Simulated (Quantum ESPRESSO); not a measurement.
# Carriers in SiO2, part 5 of 8

How do electrons and holes move in SiO2? Find the band edges, their curvature and the transport coefficients against doping.

Quantum ESPRESSO 7.5; DFT PBEsol, scalar-relativistic, plane waves, GBRV ultrasoft pseudopotentials.

So far, gap on the ground-state mesh (eV): step 2 (a first look on a coarse mesh) 5.28; step 3 (relaxing the structure) 5.65. The relaxed cell has a, b, c = 4.083, 5.042, 4.497 Å (conventional setting).

### 6. Bands along a path

The levels are followed along a path through the zone.

A path through the symmetry points, for the eye.

Input file bands.in:

```
&CONTROL
  verbosity = 'high'
  calculation = 'bands'
  prefix      = 'x'
  outdir      = './tmp'
  pseudo_dir  = './pseudo'
/
&SYSTEM
  nbnd = 50
  ibrav       = 0
  nat         = 12
  ntyp        = 2
  ecutwfc     = 45.0
  ecutrho     = 270.0
  occupations = 'fixed'
/
&ELECTRONS
  diago_full_acc = .true.
  diago_thr_init = 1.0d-9
  conv_thr         = 1.0d-12
  mixing_beta      = 0.7
  electron_maxstep = 100
/
ATOMIC_SPECIES
 Si     28.0850  Si.upf
 O      15.9990  O.upf
CELL_PARAMETERS angstrom
     4.082524678    0.000000000    0.000000000
     0.000000000    5.042426514    0.000000000
     0.000000000    0.000000000    4.497098179
ATOMIC_POSITIONS crystal
 Si     0.500000000   0.347943477   0.750000000
 Si     0.000000000   0.152056523   0.250000000
 Si     0.500000000   0.652056523   0.250000000
 Si     0.000000000   0.847943477   0.750000000
 O      0.268368348   0.617174824   0.580176078
 O      0.768368348   0.882825176   0.419823922
 O      0.231631652   0.882825176   0.080176078
 O      0.731631652   0.617174824   0.919823922
 O      0.268368348   0.382825175   0.080176078
 O      0.768368348   0.117174825   0.919823922
 O      0.231631652   0.117174825   0.580176078
 O      0.731631652   0.382825175   0.419823922
K_POINTS crystal
 100
   0.000000000  0.000000000  0.000000000 1
   0.062500000  0.000000000  0.000000000 1
   0.125000000  0.000000000  0.000000000 1
   0.187500000  0.000000000  0.000000000 1
   0.250000000  0.000000000  0.000000000 1
   0.312500000  0.000000000  0.000000000 1
   0.375000000  0.000000000  0.000000000 1
   0.437500000  0.000000000  0.000000000 1
      [... 92 more points cut here ...]
```

On the command line:

```
$ OMP_NUM_THREADS=1 mpirun -n 8 pw.x -nk 8 -in bands.in > bands.out
```

Log:

```text
[banner, memory and clock lines left out]
Program PWSCF v.7.5

     Atomic positions and unit cell read from directory:
     ./tmp/x.save/

     Message from routine setup:
     using ibrav=0 with symmetry is DISCOURAGED, use correct ibrav instead

     G-vector sticks info

     bravais-lattice index     =            0
     lattice parameter (alat)  =       7.7149  a.u.
     unit-cell volume          =     624.7372 (a.u.)^3
     number of atoms/cell      =           12
     number of atomic types    =            2
     number of electrons       =        64.00
     number of Kohn-Sham states=           50
     kinetic-energy cutoff     =      45.0000  Ry
     charge density cutoff     =     270.0000  Ry
     Exchange-correlation= SLA  PW   PSX  PSC
                           (   1   4  10   8   0   0   0)

     celldm(1)=   7.714854  celldm(2)=   0.000000  celldm(3)=   0.000000
     celldm(4)=   0.000000  celldm(5)=   0.000000  celldm(6)=   0.000000

     crystal axes: (cart. coord. in units of alat)
               a(1) = (   1.000000   0.000000   0.000000 )
               a(2) = (   0.000000   1.235125   0.000000 )
               a(3) = (   0.000000   0.000000   1.101548 )

     reciprocal axes: (cart. coord. in units 2 pi/alat)
               b(1) = (  1.000000  0.000000  0.000000 )
               b(2) = (  0.000000  0.809635  0.000000 )
               b(3) = (  0.000000  0.000000  0.907813 )

     PseudoPot. # 1 for Si read from file:
     ./pseudo/Si.upf
     Pseudo is Ultrasoft + core correction, Zval =  4.0
     Using radial grid of  899 points,  6 beta functions with:
                l(1) =   0
                l(2) =   0
                l(3) =   1
                l(4) =   1
                l(5) =   2
                l(6) =   2
     Q(r) pseudized with  8 coefficients,  rinner =    0.900   0.900   0.900
                                                       0.900   0.900

     PseudoPot. # 2 for O  read from file:
     ./pseudo/O.upf
     Pseudo is Ultrasoft + core correction, Zval =  6.0
     Using radial grid of  737 points,  5 beta functions with:
                l(1) =   0
                l(2) =   0
                l(3) =   1
                l(4) =   1
                l(5) =   2
     Q(r) pseudized with  8 coefficients,  rinner =    0.900   0.900   0.900
                                                       0.900   0.900

     atomic species   valence    mass     pseudopotential
     Si                4.00    28.08500     Si( 1.00)
     O                 6.00    15.99900     O ( 1.00)

      8 Sym. Ops., with inversion, found ( 6 have fractional translation)

   Cartesian axes

     site n.     atom                  positions (alat units)
         1        Si     tau(   1) = (   0.5000000   0.4297535   0.8261612  )
         2        Si     tau(   2) = (   0.0000000   0.1878087   0.2753871  )
         3        Si     tau(   3) = (   0.5000000   0.8053710   0.2753871  )
         4        Si     tau(   4) = (   0.0000000   1.0473158   0.8261612  )
         5        O      tau(   5) = (   0.2683683   0.7622878   0.6390920  )
         6        O      tau(   6) = (   0.7683683   1.0903991   0.4624563  )
         7        O      tau(   7) = (   0.2316317   1.0903991   0.0883178  )
         8        O      tau(   8) = (   0.7316317   0.7622878   1.0132305  )
         9        O      tau(   9) = (   0.2683683   0.4728368   0.0883178  )
        10        O      tau(  10) = (   0.7683683   0.1447255   1.0132305  )
        11        O      tau(  11) = (   0.2316317   0.1447255   0.6390920  )
        12        O      tau(  12) = (   0.7316317   0.4728368   0.4624563  )

   Crystallographic axes

     site n.     atom                  positions (cryst. coord.)
         1        Si     tau(   1) = (  0.5000000  0.3479435  0.7500000  )
         2        Si     tau(   2) = (  0.0000000  0.1520565  0.2500000  )
         3        Si     tau(   3) = (  0.5000000  0.6520565  0.2500000  )
         4        Si     tau(   4) = (  0.0000000  0.8479435  0.7500000  )
         5        O      tau(   5) = (  0.2683683  0.6171748  0.5801761  )
         6        O      tau(   6) = (  0.7683683  0.8828252  0.4198239  )
         7        O      tau(   7) = (  0.2316317  0.8828252  0.0801761  )
         8        O      tau(   8) = (  0.7316317  0.6171748  0.9198239  )
         9        O      tau(   9) = (  0.2683683  0.3828252  0.0801761  )
        10        O      tau(  10) = (  0.7683683  0.1171748  0.9198239  )
        11        O      tau(  11) = (  0.2316317  0.1171748  0.5801761  )
        12        O      tau(  12) = (  0.7316317  0.3828252  0.4198239  )

     number of k points=   100
                       cart. coord. in units 2pi/alat
        k(    1) = (   0.0000000   0.0000000   0.0000000), wk =   0.0200000
        k(    2) = (   0.0625000   0.0000000   0.0000000), wk =   0.0200000
        k(    3) = (   0.1250000   0.0000000   0.0000000), wk =   0.0200000
        k(    4) = (   0.1875000   0.0000000   0.0000000), wk =   0.0200000
        k(    5) = (   0.2500000   0.0000000   0.0000000), wk =   0.0200000
        k(    6) = (   0.3125000   0.0000000   0.0000000), wk =   0.0200000
        [...]

                       cryst. coord.
        k(    1) = (   0.0000000   0.0000000   0.0000000), wk =   0.0200000
        k(    2) = (   0.0625000   0.0000000   0.0000000), wk =   0.0200000
        k(    3) = (   0.1250000   0.0000000   0.0000000), wk =   0.0200000
        k(    4) = (   0.1875000   0.0000000   0.0000000), wk =   0.0200000
        k(    5) = (   0.2500000   0.0000000   0.0000000), wk =   0.0200000
        k(    6) = (   0.3125000   0.0000000   0.0000000), wk =   0.0200000
        [...]

     Dense  grid:    46725 G-vectors     FFT dimensions: (  48,  50,  48)

     Smooth grid:    25513 G-vectors     FFT dimensions: (  36,  48,  40)

     Dynamical RAM for                 wfc:       2.43 MB

     Dynamical RAM for     wfc (w. buffer):       2.43 MB

     Dynamical RAM for           str. fact:       1.43 MB

     Dynamical RAM for           local pot:       0.00 MB

     Dynamical RAM for          nlocal pot:       8.55 MB

     Dynamical RAM for                qrad:       2.64 MB

     Dynamical RAM for          rho,v,vnew:       4.78 MB

     Dynamical RAM for           G-vectors:       2.87 MB

     Dynamical RAM for          h,s,v(r/c):       0.46 MB

     Dynamical RAM for          <psi|beta>:       0.13 MB

     Dynamical RAM for                 psi:       4.86 MB

     Dynamical RAM for                hpsi:       4.86 MB

     Dynamical RAM for                spsi:       4.86 MB

     Dynamical RAM for      wfcinit/wfcrot:       4.92 MB

     Dynamical RAM for           addusdens:      17.91 MB

     Check: negative core charge=   -0.000002

     The potential is recalculated from file :
     ./tmp/x.save/charge-density

     Starting wfcs are   48 randomized atomic wfcs +    2 random wfcs

     Band Structure Calculation
     Davidson diagonalization with overlap

     Computing kpt #:     1  of    13 on this pool

     Computing kpt #:     2  of    13 on this pool

     Computing kpt #:     3  of    13 on this pool

     Computing kpt #:     4  of    13 on this pool

     Computing kpt #:     5  of    13 on this pool

     Computing kpt #:     6  of    13 on this pool

     Computing kpt #:     7  of    13 on this pool

     Computing kpt #:     8  of    13 on this pool

     Computing kpt #:     9  of    13 on this pool

     Computing kpt #:    10  of    13 on this pool

     Computing kpt #:    11  of    13 on this pool

     Computing kpt #:    12  of    13 on this pool

     Computing kpt #:    13  of    13 on this pool

     ethr =  1.00E-09,  avg # of iterations = 46.2

     End of band structure calculation

          k = 0.0000 0.0000 0.0000 (  3179 PWs)   bands (ev):

   -11.8251  -9.0236  -8.7675  -8.4696  -8.1822  -7.4858  -7.4695  -7.2332
    -0.0946   0.9200   1.8028   2.1200   2.9651   3.3018   3.6194   4.5539
     4.8753   5.2543   5.5090   5.6873   6.1647   6.4479   6.5559   7.3811
     7.4796   7.7198   8.4222   8.7110   9.3817   9.7914   9.8339  10.1873
    15.8382  17.7950  18.8999  19.0738  20.1282  20.2828  21.6632  21.9560
    22.0652  22.4255  22.5505  22.7086  22.8222  23.5835  23.7107  24.2572
    24.7135  24.7494

          k = 0.0625 0.0000 0.0000 (  3185 PWs)   bands (ev):

   -11.8034  -9.0393  -8.7598  -8.4537  -8.2026  -7.5465  -7.4261  -7.2460
    -0.0304   0.8204   1.7483   2.2246   2.9774   3.0784   3.8752   4.5338
     4.8800   5.1895   5.5042   5.6133   6.1235   6.4891   6.6649   7.4242
     7.4916   7.7769   8.4037   8.7285   9.3819   9.8058   9.8361  10.0995
    15.9207  17.8356  18.8218  18.9038  20.2999  20.4050  21.6573  21.7793
    21.9550  22.3492  22.6270  22.7276  23.0682  23.5801  23.6774  24.3506
    24.5966  24.7732

          k = 0.1250 0.0000 0.0000 (  3175 PWs)   bands (ev):

   -11.7386  -9.0963  -8.7364  -8.4072  -8.2477  -7.6289  -7.3959  -7.2840
     0.1538   0.6060   1.5942   2.4466   2.7888   3.0176   4.2568   4.4554
     4.9183   5.0148   5.4730   5.5110   6.0061   6.6053   6.8882   7.5266
     7.5529   7.9195   8.3503   8.7794   9.3831   9.8426   9.8463   9.8541
[...]
24.5750  24.8234

          k = 0.1875 0.0000 0.0000 (  3175 PWs)   bands (ev):

[...]
16.4848  17.9980  18.1190  18.9176  20.4201  21.0840  21.3820  21.3851
    21.8391  21.9133  22.4763  23.5212  23.5870  23.5901  23.7035  24.0596
    24.8561  24.9284

     [... levels at further points cut ...]
          k = 0.5000 0.4048 0.4539 (  3216 PWs)   bands (ev):

    -9.2920  -9.2920  -9.2920  -9.2920  -8.2471  -8.2471  -8.2471  -8.2471
     1.8123   1.8123   1.8123   1.8123   3.9725   3.9725   3.9725   3.9725
     5.1005   5.1005   5.1005   5.1005   7.1417   7.1417   7.1417   7.1417
     7.7227   7.7227   7.7227   7.7227   9.1757   9.1757   9.1757   9.1757
    18.3952  18.3952  18.3952  18.3952  21.2471  21.2471  21.2471  21.2471
    23.0262  23.0262  23.0262  23.0262  23.8273  23.8273  23.8273  23.8273
    24.4817  24.4817

     XML data file, pseudopotentials, collected wavefunctions
```

Elapsed: 47 s, on 8 MPI ranks of Arm Neoverse V1, shared host; peak memory 0.09 GiB.

Electronic bands along the path, in eV, zero at the Fermi or highest occupied level of the dense run; v1 is the highest filled band, c1 the lowest empty one:

```tsv
point	v4	v3	v2	v1	c1	c2	c3	c4
Γ	-0.81	-0.40	-0.35	0.00	5.65	7.61	8.71	8.89
halfway	-1.02	-0.78	-0.33	-0.23	6.69	7.52	8.11	8.72
X	-0.54	-0.54	-0.37	-0.37	7.73	7.73	8.15	8.15
halfway	-0.96	-0.96	-0.41	-0.41	7.92	7.92	8.72	8.72
S	-1.22	-1.22	-0.48	-0.48	8.11	8.11	9.26	9.26
halfway	-1.09	-1.09	-0.54	-0.54	7.82	7.82	9.83	9.83
Y	-1.74	-1.74	-0.24	-0.24	7.51	7.51	9.76	9.76
halfway	-1.46	-1.02	-0.32	-0.07	6.36	8.27	8.46	9.47
Γ	-0.81	-0.40	-0.35	0.00	5.65	7.61	8.71	8.89
halfway	-0.95	-0.70	-0.54	-0.12	6.61	7.99	8.65	8.71
Z	-0.77	-0.77	-0.48	-0.48	7.77	7.77	8.10	8.10
halfway	-1.00	-1.00	-0.49	-0.49	7.07	7.07	8.27	8.27
U	-0.78	-0.78	-0.78	-0.78	7.61	7.61	7.61	7.61
halfway	-0.92	-0.92	-0.92	-0.92	7.89	7.89	7.89	7.89
R	-1.01	-1.01	-1.01	-1.01	8.21	8.21	8.21	8.21
halfway	-1.40	-1.40	-0.41	-0.41	8.03	8.03	8.92	8.92
T	-0.79	-0.79	-0.79	-0.79	8.82	8.82	8.82	8.82
halfway	-0.96	-0.96	-0.56	-0.56	8.21	8.21	8.49	8.49
Z	-0.77	-0.77	-0.48	-0.48	7.77	7.77	8.10	8.10
jump to X	-0.54	-0.54	-0.37	-0.37	7.73	7.73	8.15	8.15
halfway	-0.75	-0.75	-0.49	-0.49	7.65	7.65	8.21	8.21
U	-0.78	-0.78	-0.78	-0.78	7.61	7.61	7.61	7.61
jump to Y	-1.74	-1.74	-0.24	-0.24	7.51	7.51	9.76	9.76
halfway	-1.29	-1.29	-0.32	-0.32	7.80	7.80	9.74	9.74
T	-0.79	-0.79	-0.79	-0.79	8.82	8.82	8.82	8.82
jump to S	-1.22	-1.22	-0.48	-0.48	8.11	8.11	9.26	9.26
```

On this path the gap is direct, 5.65 eV, with the valence top at Γ and the conduction bottom at Γ.

(Part 5 of 8 ends here.)

[Launcher and loader lines and one remark on files are left out of these logs.]

[Logs are printed without paths, hosts, clocks, repeated set-up lines and the standing remarks that a program may print on its own settings, such as how far it seeks lower states.]

[Hosts, paths, dates, database ids (printed as entryN), source tags and the programs' standing remarks are cut or masked in the printed files.]
